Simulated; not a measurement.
**The self-interstitial F_i (4-fold void) in YF3 (Pnma) at charge +1**

How does the lattice of YF3 (Pnma) respond to F_i (4-fold void) at charge +1, and which states lie at the filling edge? The model is a cell of 64 host atoms with 1 F put in.

Main program and level: unnamed code; plane-wave PAW DFT, PBEsol; relaxation and single points of a defect supercell at fixed charge in a uniform background.

## 1. The starting structure

The cell holds 65 atoms: 16 Y and 49 F. Cell: a = 9.320 Å, b = 9.320 Å, c = 8.738 Å, α = 90.0°, β = 90.0°, γ = 85.6°. It derives from YF3 (space group Pnma). Nearest the centre at fractional (0.287, 0.217, 0.002): F65 at 0.00 Å, F9 at 1.80 Å, F43 at 1.81 Å, F53 at 1.81 Å, F19 at 1.82 Å, F63 at 2.27 Å, Y7 at 2.59 Å, Y37 at 2.59 Å. The cell carries charge +1.

Coordinates:

```xyz
65
Lattice="6.3310 6.8394 0.0000 -6.3310 6.8394 0.0000 0.0000 0.0000 8.7381" Properties=species:S:1:pos:R:3 pbc="T T T"
Y    -2.3368    5.1295    4.1010
Y     3.9943    5.1295    4.1010
Y    -0.8287    1.7098    1.9165
Y    -0.8287    8.5492    1.9165
Y     0.8287    5.1295    2.4525
Y     0.8287   11.9689    2.4525
Y    -3.9943    8.5492    0.2680
Y     2.3368    8.5492    0.2680
F     1.0450    2.9878    1.6515
F     1.0450    9.8272    1.6515
F     2.1205    3.8515    3.8360
F     2.1205   10.6909    3.8360
F    -2.1205    7.2712    0.5330
F     4.2105    7.2712    0.5330
F    -1.0450    6.4075    2.7175
F     5.2860    6.4075    2.7175
F    -3.0192    8.5492    2.5753
F     3.3118    8.5492    2.5753
F    -0.1463    5.1295    0.3908
F    -0.1463   11.9689    0.3908
F     0.1463    1.7098    3.9782
F     0.1463    8.5492    3.9782
F    -3.3118    5.1295    1.7937
F     3.0192    5.1295    1.7937
F    -5.2860    7.2712    1.6515
F     1.0450    7.2712    1.6515
F    -4.2105    6.4075    3.8360
F     2.1205    6.4075    3.8360
F    -2.1205    2.9878    0.5330
F    -2.1205    9.8272    0.5330
F    -1.0450    3.8515    2.7175
F    -1.0450   10.6909    2.7175
Y    -2.3368    5.1295    8.4700
Y     3.9943    5.1295    8.4700
Y    -0.8287    1.7098    6.2855
Y    -0.8287    8.5492    6.2855
Y     0.8287    5.1295    6.8216
Y     0.8287   11.9689    6.8216
Y    -3.9943    8.5492    4.6370
Y     2.3368    8.5492    4.6370
F     1.0450    2.9878    6.0206
F     1.0450    9.8272    6.0206
F     2.1205    3.8515    8.2051
F     2.1205   10.6909    8.2051
F    -2.1205    7.2712    4.9020
F     4.2105    7.2712    4.9020
F    -1.0450    6.4075    7.0865
F     5.2860    6.4075    7.0865
F    -3.0192    8.5492    6.9444
F     3.3118    8.5492    6.9444
F    -0.1463    5.1295    4.7598
F    -0.1463   11.9689    4.7598
F     0.1463    1.7098    8.3472
F     0.1463    8.5492    8.3472
F    -3.3118    5.1295    6.1627
F     3.0192    5.1295    6.1627
F    -5.2860    7.2712    6.0206
F     1.0450    7.2712    6.0206
F    -4.2105    6.4075    8.2051
F     2.1205    6.4075    8.2051
F    -2.1205    2.9878    4.9020
F    -2.1205    9.8272    4.9020
F    -1.0450    3.8515    7.0865
F    -1.0450   10.6909    7.0865
F     0.4424    3.4526    0.0151
```

The host's dielectric constants go in as inputs: (2.82, 2.74, 2.68) for the electrons alone, (10.04, 9.91, 15.72) with the ions, from a response run on this crystal (DFPT, PBEsol) at that run's own cell.

The cell's shortest repeat is 8.7 Å.

## 2. Geometry, PBEsol

Each atom starts 0.05 Å or so off its site in a random direction. Forces are taken at one point at (¼, ¼, ¼). The cell holds 1 electron fewer than the neutral one, with a uniform background that keeps it neutral on the whole.

Input file qp1.relax/input.yaml:

```yaml
crystal:
  lattice:
    - [6.33103595, 6.83936158, 0.0]
    - [-6.33103595, 6.83936158, 0.0]
    - [0.0, 0.0, 4.36903083]
  atoms:
    - { symbol: "Y", position: [0.19045052, 0.55954948, 0.93865484] }
    - { symbol: "Y", position: [0.69045052, 0.05954948, 0.93865484] }
    - { symbol: "Y", position: [0.05954948, 0.19045052, 0.43865484] }
    - { symbol: "Y", position: [0.55954948, 0.69045052, 0.43865484] }
    - { symbol: "Y", position: [0.44045052, 0.30954948, 0.56134516] }
    - { symbol: "Y", position: [0.94045052, 0.80954948, 0.56134516] }
    - { symbol: "Y", position: [0.30954948, 0.94045052, 0.06134516] }
    - { symbol: "Y", position: [0.80954948, 0.44045052, 0.06134516] }
    - { symbol: F, position: [0.30095837, 0.13589913, 0.3780092] }
    - { symbol: F, position: [0.80095837, 0.63589913, 0.3780092] }
    - { symbol: F, position: [0.44904163, 0.11410087, 0.8780092] }
    - { symbol: F, position: [0.94904163, 0.61410087, 0.8780092] }
    - { symbol: F, position: [0.36410087, 0.69904163, 0.1219908] }
    - { symbol: F, position: [0.86410087, 0.19904163, 0.1219908] }
    - { symbol: F, position: [0.38589913, 0.55095837, 0.6219908] }
    - { symbol: F, position: [0.88589913, 0.05095837, 0.6219908] }
    - { symbol: F, position: [0.38655222, 0.86344778, 0.58945129] }
    - { symbol: F, position: [0.88655222, 0.36344778, 0.58945129] }
    - { symbol: F, position: [0.36344778, 0.38655222, 0.08945129] }
    - { symbol: F, position: [0.86344778, 0.88655222, 0.08945129] }
    - { symbol: F, position: [0.13655222, 0.11344778, 0.91054871] }
    - { symbol: F, position: [0.63655222, 0.61344778, 0.91054871] }
    - { symbol: F, position: [0.11344778, 0.63655222, 0.41054871] }
    - { symbol: F, position: [0.61344778, 0.13655222, 0.41054871] }
    - { symbol: F, position: [0.11410087, 0.94904163, 0.3780092] }
    - { symbol: F, position: [0.61410087, 0.44904163, 0.3780092] }
    - { symbol: F, position: [0.13589913, 0.80095837, 0.8780092] }
    - { symbol: F, position: [0.63589913, 0.30095837, 0.8780092] }
    - { symbol: F, position: [0.05095837, 0.38589913, 0.1219908] }
    - { symbol: F, position: [0.55095837, 0.88589913, 0.1219908] }
    - { symbol: F, position: [0.19904163, 0.36410087, 0.6219908] }
    - { symbol: F, position: [0.69904163, 0.86410087, 0.6219908] }
  supercell: [1, 1, 2]
  defects:
    - { interstitial: { symbol: F, position: [0.287349, 0.217469, 0.00173] } }
total_charge: 1
basis:
  ecutwfc: 420
  xc_grid: 2
hamiltonian:
  xc: pbesol
kpoints:
  mp_grid: { grid: [1, 1, 1], shift: [0.25, 0.25, 0.25] }
scf:
  occupations: { method: fixed }
  max_iter: 60
output:
  forces: true
  charged_corrections: { epsilon: [2.82, 2.74, 2.68], static_epsilon: [10.04, 9.91, 15.72] }
relax:
  f_tol: 0.02
  max_steps: 80
  random_displacement: { amplitude: 0.05, seed: 9637 }
checkpoint:
  write: "../qp1.relax.run"
  compress: false
  write_wavefunctions: true
  write_every: 100000
```

Started as:

```sh
dft run input.yaml --threads 4 --pin off --max-ram 7536MiB --backend cpu --events-out ev --progress --plain --runs-dir out
```

Numbers of over 12 decimals in the logs are rounded to 6 here.

What it wrote:

```text
[... repeated set-up lines and file paths are left out, and long positions are rounded to six places ...]
Engine: dft, x86_64-unknown-linux-gnu
Pseudopotentials: kind: paw
Pseudopotential: Y, paw, valence charge 11, recommended cutoff 420 eV (normal), Y.paw
Pseudopotential: F, paw, valence charge 7, recommended cutoff 420 eV (normal), F.paw
Functional definition: PBEsol
  exchange = pbesol_x
  correlation = pbesol_c
Crystal: 65 atoms, lattice volume = 756.720 Å³
Basis set: ecut = 420 eV, 14795 PW (Γ), exchange–correlation on 128×128×120 points (8 copies of the dense FFT grid, shifted against one another)
Bands: 324, of which v1, the nominal top of the filled ones, is band 259 counted from 1 (258 counted from 0)
Symmetry: 1 space group operations
k-points: 1
Non-local potential: Y, projectors of the file, l = 0: 3, l = 1: 2, l = 2: 2, l = 3: 1
Non-local potential: F, projectors of the file, l = 0: 2, l = 1: 2, l = 2: 1
PAW form: soft (Blöchl's): semilocal exchange-correlation on the pseudo side does not see the compensation charge
PAW frozen core: Y, regenerated for the run's functional, and the local potential with it (the file was generated under x = pbe(κ = 0.804, μ = 0.219515), c = pbe(β = 0.066725))
PAW frozen core: F, regenerated for the run's functional, and the local potential with it (the file was generated under x = pbe(κ = 0.804, μ = 0.219515), c = pbe(β = 0.066725))
PAW one-centre angular grid: Y, 590 points (default); XC on 64 Gauss nodes
PAW one-centre angular grid: F, 110 points (default); XC on 64 Gauss nodes
Initial density: superposition of atomic densities (neutral atoms scaled as one to the charged cell's electrons: chi_scale 0, normalization atom), corrected by the library's trained network
Initial wavefunctions: pseudopotential atomic-orbital guess
Functional: x = pbesol(κ = 0.804, μ = 0.123457), c = pbesol(β = 0.046)
SCF iter   1: F=—  HF=-100075.669766 eV  |F-HF|=—  |Δ(HF+E_count)|=         —  Δρ=3.87e-2  dr2=1.15e1  ethr=1.77e-3  ⟨swp⟩=4.0  Hψ=890  notcnv=0  defer=62
preconditioner: auto → Resta (q_TF=auto, 2.561 Å⁻¹)  ε∞=3.9  [insulator: Δε(μ)=0.690 eV  Ē_g=17.483 eV  n_scr=218 (ndim 8)  ℏωp=29.8 eV  f_vac=0.032  ε∞_Penn≈3.9]
SCF iter   2: F=—  HF=-100073.955969 eV  |F-HF|=—  |Δ(HF+E_count)|=    1.71e0  Δρ=5.94e-2  dr2=1.84e1  ethr=1.77e-3  ⟨swp⟩=4.0  Hψ=597  notcnv=0  defer=63
SCF iter   3: F=—  HF=-100073.676221 eV  |F-HF|=—  |Δ(HF+E_count)|=   2.80e-1  Δρ=2.72e-2  dr2=4.43e0  ethr=1.77e-3  ⟨swp⟩=2.0  Hψ=593  notcnv=0  defer=61
SCF iter   4: F=—  HF=-100073.112446 eV  |F-HF|=—  |Δ(HF+E_count)|=   5.64e-1  Δρ=2.17e-2  dr2=2.48e0  ethr=8.55e-4  ⟨swp⟩=2.0  Hψ=350  notcnv=0  defer=61
SCF iter   5: F=—  HF=-100072.863818 eV  |F-HF|=—  |Δ(HF+E_count)|=   2.49e-1  Δρ=2.26e-2  dr2=2.46e0  ethr=4.78e-4  ⟨swp⟩=3.0  Hψ=509  notcnv=0  defer=62
SCF iter   6: F=—  HF=-100072.865234 eV  |F-HF|=—  |Δ(HF+E_count)|=   1.42e-3  Δρ=5.40e-2  dr2=2.78e1  ethr=4.74e-4  ⟨swp⟩=2.0  Hψ=492  notcnv=0  defer=62  recentre
SCF iter   7: F=—  HF=-100072.696305 eV  |F-HF|=—  |Δ(HF+E_count)|=   1.69e-1  Δρ=1.58e-2  dr2=1.42e0  ethr=4.74e-4  ⟨swp⟩=2.0  Hψ=265  notcnv=0  defer=63
SCF iter   8: F=—  HF=-100072.656890 eV  |F-HF|=—  |Δ(HF+E_count)|=   3.94e-2  Δρ=4.17e-2  dr2=7.21e0  ethr=2.74e-4  ⟨swp⟩=2.0  Hψ=497  notcnv=0  defer=61  recentre
SCF iter   9: F=—  HF=-100072.616099 eV  |F-HF|=—  |Δ(HF+E_count)|=   4.08e-2  Δρ=1.34e-2  dr2=9.04e-1  ethr=2.74e-4  ⟨swp⟩=2.0  Hψ=265  notcnv=0  defer=61
SCF iter  10: F=—  HF=-100072.571373 eV  |F-HF|=—  |Δ(HF+E_count)|=   4.47e-2  Δρ=1.10e-2  dr2=5.50e-1  ethr=1.74e-4  ⟨swp⟩=2.0  Hψ=347  notcnv=0  defer=62
SCF iter  11: F=—  HF=-100072.555092 eV  |F-HF|=—  |Δ(HF+E_count)|=   1.63e-2  Δρ=1.35e-2  dr2=4.82e-1  ethr=1.06e-4  ⟨swp⟩=2.0  Hψ=265  notcnv=0  defer=61
SCF iter  12: F=—  HF=-100072.596413 eV  |F-HF|=—  |Δ(HF+E_count)|=   4.13e-2  Δρ=4.09e-2  dr2=7.44e0  ethr=9.30e-5  ⟨swp⟩=2.0  Hψ=265  notcnv=0  defer=61  recentre
SCF iter  13: F=—  HF=-100072.553742 eV  |F-HF|=—  |Δ(HF+E_count)|=   4.27e-2  Δρ=9.67e-3  dr2=3.84e-1  ethr=9.30e-5  ⟨swp⟩=1.0  Hψ=264  notcnv=0  defer=60
SCF iter  14: F=—  HF=-100072.570425 eV  |F-HF|=—  |Δ(HF+E_count)|=   1.67e-2  Δρ=3.91e-2  dr2=6.75e0  ethr=7.42e-5  ⟨swp⟩=2.0  Hψ=347  notcnv=0  defer=61  recentre
SCF iter  15: F=—  HF=-100072.547738 eV  |F-HF|=—  |Δ(HF+E_count)|=   2.27e-2  Δρ=2.00e-2  dr2=1.64e0  ethr=7.42e-5  ⟨swp⟩=1.0  Hψ=264  notcnv=0  defer=60
SCF iter  16: F=—  HF=-100072.547854 eV  |F-HF|=—  |Δ(HF+E_count)|=   1.16e-4  Δρ=1.02e-2  dr2=4.08e-1  ethr=7.42e-5  ⟨swp⟩=1.0  Hψ=264  notcnv=0  defer=60
SCF iter  17: F=—  HF=-100072.545855 eV  |F-HF|=—  |Δ(HF+E_count)|=   2.00e-3  Δρ=9.79e-3  dr2=3.28e-1  ethr=7.42e-5  ⟨swp⟩=1.0  Hψ=264  notcnv=0  defer=60
SCF iter  18: F=—  HF=-100072.544849 eV  |F-HF|=—  |Δ(HF+E_count)|=   1.01e-3  Δρ=7.29e-3  dr2=2.19e-1  ethr=6.34e-5  ⟨swp⟩=1.0  Hψ=264  notcnv=0  defer=60
SCF iter  19: F=—  HF=-100072.543033 eV  |F-HF|=—  |Δ(HF+E_count)|=   1.82e-3  Δρ=3.63e-3  dr2=2.87e-2  ethr=4.22e-5  ⟨swp⟩=1.0  Hψ=264  notcnv=0  defer=60
SCF iter  20: F=—  HF=-100072.542509 eV  |F-HF|=—  |Δ(HF+E_count)|=   5.24e-4  Δρ=5.79e-4  dr2=1.26e-3  ethr=5.54e-6  ⟨swp⟩=1.0  Hψ=264  notcnv=0  defer=60
SCF iter  21: F=—  HF=-100072.543795 eV  |F-HF|=—  |Δ(HF+E_count)|=   1.29e-3  Δρ=3.38e-3  dr2=2.41e-2  ethr=2.44e-7  ⟨swp⟩=1.0  Hψ=264  notcnv=0  defer=60
SCF iter  22: F=—  HF=-100072.544036 eV  |F-HF|=—  |Δ(HF+E_count)|=   2.41e-4  Δρ=3.21e-3  dr2=4.92e-2  ethr=2.44e-7  ⟨swp⟩=2.0  Hψ=409  notcnv=0  defer=60
SCF iter  23: F=—  HF=-100072.543624 eV  |F-HF|=—  |Δ(HF+E_count)|=   4.12e-4  Δρ=1.02e-3  dr2=4.56e-3  ethr=2.44e-7  ⟨swp⟩=2.0  Hψ=266  notcnv=0  defer=60
SCF iter  24: F=—  HF=-100072.543641 eV  |F-HF|=—  |Δ(HF+E_count)|=   1.71e-5  Δρ=2.19e-3  dr2=1.95e-2  ethr=2.44e-7  ⟨swp⟩=1.0  Hψ=264  notcnv=0  defer=60  recentre
SCF iter  25: F=—  HF=-100072.543735 eV  |F-HF|=—  |Δ(HF+E_count)|=   9.42e-5  Δρ=3.13e-3  dr2=4.29e-2  ethr=2.44e-7  ⟨swp⟩=1.0  Hψ=264  notcnv=0  defer=60
SCF iter  26: F=—  HF=-100072.543607 eV  |F-HF|=—  |Δ(HF+E_count)|=   1.29e-4  Δρ=1.07e-3  dr2=4.75e-3  ethr=2.44e-7  ⟨swp⟩=1.0  Hψ=264  notcnv=0  defer=60
SCF iter  27: F=—  HF=-100072.543594 eV  |F-HF|=—  |Δ(HF+E_count)|=   1.21e-5  Δρ=1.18e-4  dr2=5.89e-5  ethr=2.44e-7  ⟨swp⟩=1.0  Hψ=264  notcnv=0  defer=60
SCF iter  28: F=—  HF=-100072.543594 eV  |F-HF|=—  |Δ(HF+E_count)|=  1.46e-10  Δρ=2.07e-4  dr2=1.87e-4  ethr=1.14e-8  ⟨swp⟩=1.0  Hψ=264  notcnv=0  defer=60
SCF iter  29: F=—  HF=-100072.543594 eV  |F-HF|=—  |Δ(HF+E_count)|=   8.15e-7  Δρ=7.30e-5  dr2=1.08e-5  ethr=1.14e-8  ⟨swp⟩=1.0  Hψ=264  notcnv=0  defer=60
SCF iter  30: F=—  HF=-100072.543594 eV  |F-HF|=—  |Δ(HF+E_count)|=   4.11e-8  Δρ=8.78e-5  dr2=3.20e-5  ethr=1.93e-9  ⟨swp⟩=2.0  Hψ=587  notcnv=0  recentre
SCF iter  31: F=-100072.543591 eV  HF=-100072.543594 eV  |F-HF|=2.73e-6  |Δ(HF+E_count)|=   6.21e-8  Δρ=4.51e-5  dr2=4.20e-6  ethr=1.93e-9  ⟨swp⟩=1.0  Hψ=592  notcnv=0
SCF 1 converged in 31 iterations: F = -100072.543591 eV  dr2 = 4.20e-6
  greatest PAW one-centre occupation: 0.993 electrons in one spin orbital (limit 2), on the Y atom at site 6 (counted from 0), in its partial waves of l = 0
relax step   1: F+E_penalty+E_count = -100072.54359084 eV  Δ(F+E_penalty+E_count) = +0.000e0 eV  max|allowed force component| = 5.819e0 eV/Å  Δτ_max = 0.0000 Å  (31 SCF iters, dr2 threshold 1.00e-5 eV, accepted)
[... the SCF cycles and remarks between the steps are left out from here to the last step ...]
relax step   2: F+E_penalty+E_count = -100075.13751255 eV  Δ(F+E_penalty+E_count) = -2.594e0 eV  max|allowed force component| = 1.677e0 eV/Å  Δτ_max = 0.1940 Å  (30 SCF iters, dr2 threshold 1.00e-4 eV, accepted)
relax step   3: F+E_penalty+E_count = -100075.85863745 eV  Δ(F+E_penalty+E_count) = -7.211e-1 eV  max|allowed force component| = 7.073e-1 eV/Å  Δτ_max = 0.2000 Å  (9 SCF iters, dr2 threshold 1.00e-4 eV, accepted)
relax step   4: F+E_penalty+E_count = -100075.94807827 eV  Δ(F+E_penalty+E_count) = -8.944e-2 eV  max|allowed force component| = 6.283e-1 eV/Å  Δτ_max = 0.1816 Å  (7 SCF iters, dr2 threshold 4.15e-5 eV, accepted)
relax step   5: F+E_penalty+E_count = -100076.05084848 eV  Δ(F+E_penalty+E_count) = -1.028e-1 eV  max|allowed force component| = 1.990e-1 eV/Å  Δτ_max = 0.2000 Å  (9 SCF iters, dr2 threshold 7.02e-5 eV, accepted)
relax step   6: F+E_penalty+E_count = -100076.06817005 eV  Δ(F+E_penalty+E_count) = -1.732e-2 eV  max|allowed force component| = 4.916e-2 eV/Å  Δτ_max = 0.0630 Å  (8 SCF iters, dr2 threshold 3.98e-6 eV, accepted)
SCF iter   1: F=—  HF=-100076.070238 eV  |F-HF|=—  |Δ(HF+E_count)|=         —  Δρ=2.64e-3  dr2=1.48e-2  ethr=3.35e-5  ⟨swp⟩=5.0  Hψ=582  notcnv=0  defer=63
SCF iter   2: F=—  HF=-100076.069926 eV  |F-HF|=—  |Δ(HF+E_count)|=   3.12e-4  Δρ=1.95e-3  dr2=1.25e-2  ethr=2.86e-6  ⟨swp⟩=3.0  Hψ=592  notcnv=0  defer=63
SCF iter   3: F=—  HF=-100076.068738 eV  |F-HF|=—  |Δ(HF+E_count)|=   1.19e-3  Δρ=1.00e-3  dr2=2.75e-3  ethr=2.42e-6  ⟨swp⟩=2.0  Hψ=513  notcnv=0  defer=59
SCF iter   4: F=—  HF=-100076.068568 eV  |F-HF|=—  |Δ(HF+E_count)|=   1.70e-4  Δρ=3.69e-4  dr2=3.67e-4  ethr=5.32e-7  ⟨swp⟩=2.0  Hψ=512  notcnv=0  defer=56
SCF iter   5: F=—  HF=-100076.068513 eV  |F-HF|=—  |Δ(HF+E_count)|=   5.51e-5  Δρ=8.76e-5  dr2=2.78e-5  ethr=7.08e-8  ⟨swp⟩=2.0  Hψ=512  notcnv=0  defer=56
SCF iter   6: F=—  HF=-100076.070030 eV  |F-HF|=—  |Δ(HF+E_count)|=   1.52e-3  Δρ=1.35e-5  dr2=1.03e-6  ethr=5.37e-9  ⟨swp⟩=2.0  Hψ=511  notcnv=0  defer=56
SCF iter   7: F=—  HF=-100076.070030 eV  |F-HF|=—  |Δ(HF+E_count)|=   2.24e-7  Δρ=6.40e-6  dr2=2.13e-7  ethr=1.99e-10  ⟨swp⟩=2.0  Hψ=413  notcnv=0  defer=56
SCF iter   8: F=-100076.070030 eV  HF=-100076.070030 eV  |F-HF|=5.24e-10  |Δ(HF+E_count)|=   9.85e-8  Δρ=1.61e-6  dr2=1.47e-8  ethr=1.93e-11  ⟨swp⟩=4.0  Hψ=847  notcnv=0
SCF 7 converged in 8 iterations: F = -100076.070030 eV  dr2 = 1.47e-8
relax step   7: F+E_penalty+E_count = -100076.07003015 eV  Δ(F+E_penalty+E_count) = -1.860e-3 eV  max|allowed force component| = 1.871e-2 eV/Å  Δτ_max = 0.0147 Å  (8 SCF iters, accepted)
NSCF: frozen V_eff on 1 k-points
the band table was solved once a step of the walk had ended and its energy, with any forces and stress, was formed, with the checks that follow a solve (1350 applications of the Hamiltonian). They found nothing against the state; [...]
SCF converged after 8 iterations
Free energy (F): -100076.070030 eV
Harris-Foulkes:  -100076.070030 eV  (|F-HF|=5.24e-10)
Internal energy: -100076.070030 eV  (E = F + TS)
E sigma→0 (E₀):  -100076.070030 eV
Fermi energy:    5.762850 eV
--- Per-component energies (eV) ---
  E_band       = -2529.936734
  E_kinetic    = 14992.397326
  E_local      = -32964.246836  (includes V_loc(G=0)·N_el)
  E_nonlocal   = 4428.226535
  E_hartree    = 11639.746308
  E_xc         = -6622.090025
  E_vxc        = -8169.617420  (∫ρ·V_xc dr)
  E_paw        = -53862.497503  (= ΣΔE_a)
  E_vpaw       = -4096.289190  (= ΣTr[D̂ρ^β])
  E_aug_tail   = 0.100200  (compensation charges beyond the density's cutoff)
  E_ewald      = -37692.166089
  E_core_change = 4.460054  (= ΣΔE_core)
  E_smearing   = -0.000000  (= −TS)
  E_closure    = -0.000000  (closes the sum)
  E_deformation_potential = 17.062804  (in the stress; not in F)
  Σ components = -100076.070030   (vs F -100076.070030, Δ=0.00e0)
--- Forces (eV/Å), atoms counted from 1 ---
  atom   1  Y     -0.00073680     0.00349908    -0.00033553
  atom   2  Y     -0.00252309    -0.00214024    -0.00106609
  [... 4 atoms left out ...]
  atom   7  Y     -0.01322268     0.00675009     0.01237377
  [... 1 atom left out ...]
  atom   9  F     -0.00690806    -0.00619635     0.00089891
  [... 9 atoms left out ...]
  atom  19  F     -0.00520282    -0.01763846     0.00012034
  [... 9 atoms left out ...]
  atom  29  F      0.00194531    -0.00270053     0.00284675
  [... 7 atoms left out ...]
  atom  37  Y      0.00074138    -0.00667718     0.00847733
  [... 3 atoms left out ...]
  atom  41  F     -0.00154235     0.00242298    -0.00488480
  [... 1 atom left out ...]
  atom  43  F     -0.00014110     0.00226805    -0.00387743
  [... 9 atoms left out ...]
  atom  53  F     -0.00007837     0.01858919     0.00225977
  [... 9 atoms left out ...]
  atom  63  F     -0.00033591    -0.00079779    -0.00327642
  [... 1 atom left out ...]
  atom  65  F     -0.00214267     0.00699768    -0.00301451
  max |Σ_I F_I| component: 7.73e-5 eV/Å
--- Charged-cell corrections in eV (Makov–Payne, q = +1.000 e, ε = [10.040, 9.910, 15.720]) ---
  F (periodic)     = -100076.070030  (uncorrected; the corrections below are reported, never added to it)
  E_corr1          = +0.187644  (monopole, q²α_M/2ε̄L, of the cell on which ε is isotropic)
  F Makov-Payne    = -100075.882386  (F + E_corr1; no measured alignment; for a localised charge, not one spread in a band: unchecked)
  no potential alignment in this run, which stands beside a crystal: run the host's input off dft write-host-input, and read the two finished runs by dft place-levels (neither reads a slab, a wire or a sheet, whose cell leaves a vacuum)
--- Band table (eV) ---
  k-point 0: bands = ["-32.9782", "-32.9743", "-32.9327", "-32.9213", [... 316 left out ...] "15.7251", "15.7802", "15.8027", "15.8491"]
--- Relaxed structure (7 steps of the walk, 7 accepted, 0 SCFs on fresh bases) ---
  F+E_penalty+E_count = -100076.07003015 eV   max|allowed force component| = 1.871e-2 eV/Å
  atoms:
    - { symbol: Y, position: [0.190387, 0.562882, 0.464226] }
    - { symbol: Y, position: [0.693660, 0.054217, 0.470954] }
    [... 4 atoms left out ...]
    - { symbol: Y, position: [0.320910, 0.930702, 0.044595] }
    [... 1 atom left out ...]
    - { symbol: F, position: [0.308659, 0.118762, 0.215782] }
    [... 9 atoms left out ...]
    - { symbol: F, position: [0.363928, 0.377049, 0.043861] }
    [... 9 atoms left out ...]
    - { symbol: F, position: [0.043212, 0.397457, 0.062532] }
    [... 7 atoms left out ...]
    - { symbol: Y, position: [0.446706, 0.303487, 0.768189] }
    [... 3 atoms left out ...]
    - { symbol: F, position: [0.299776, 0.135359, 0.695937] }
    [... 1 atom left out ...]
    - { symbol: F, position: [0.458952, 0.101716, 0.938349] }
    [... 9 atoms left out ...]
    - { symbol: F, position: [0.137146, 0.120524, 0.956396] }
    [... 9 atoms left out ...]
    - { symbol: F, position: [0.193925, 0.380250, 0.785163] }
    [... 1 atom left out ...]
    - { symbol: F, position: [0.250369, 0.248667, 0.000241] }
```

Run time: 85 s. Hardware: 4 threads of AMD EPYC 7R13 (Zen 3), shared host; peak memory 1.7 GiB; 5.3 min of CPU time.

[end of part 1 of 2]

[Logs are printed without paths, hosts, clocks, repeated set-up lines and the standing remarks that a program may print on its own settings, such as how far it seeks lower states.]

[Hosts, paths, dates, database ids (printed as entryN), source tags and the programs' standing remarks are cut or masked in the printed files.]

[A defect's name tells the site on which it was built; relaxed atoms can leave that site.]

[For some hosts the program warned that the k-mesh of the response run may be too coarse for force constants and the static dielectric constant; such warnings are not shown here.]
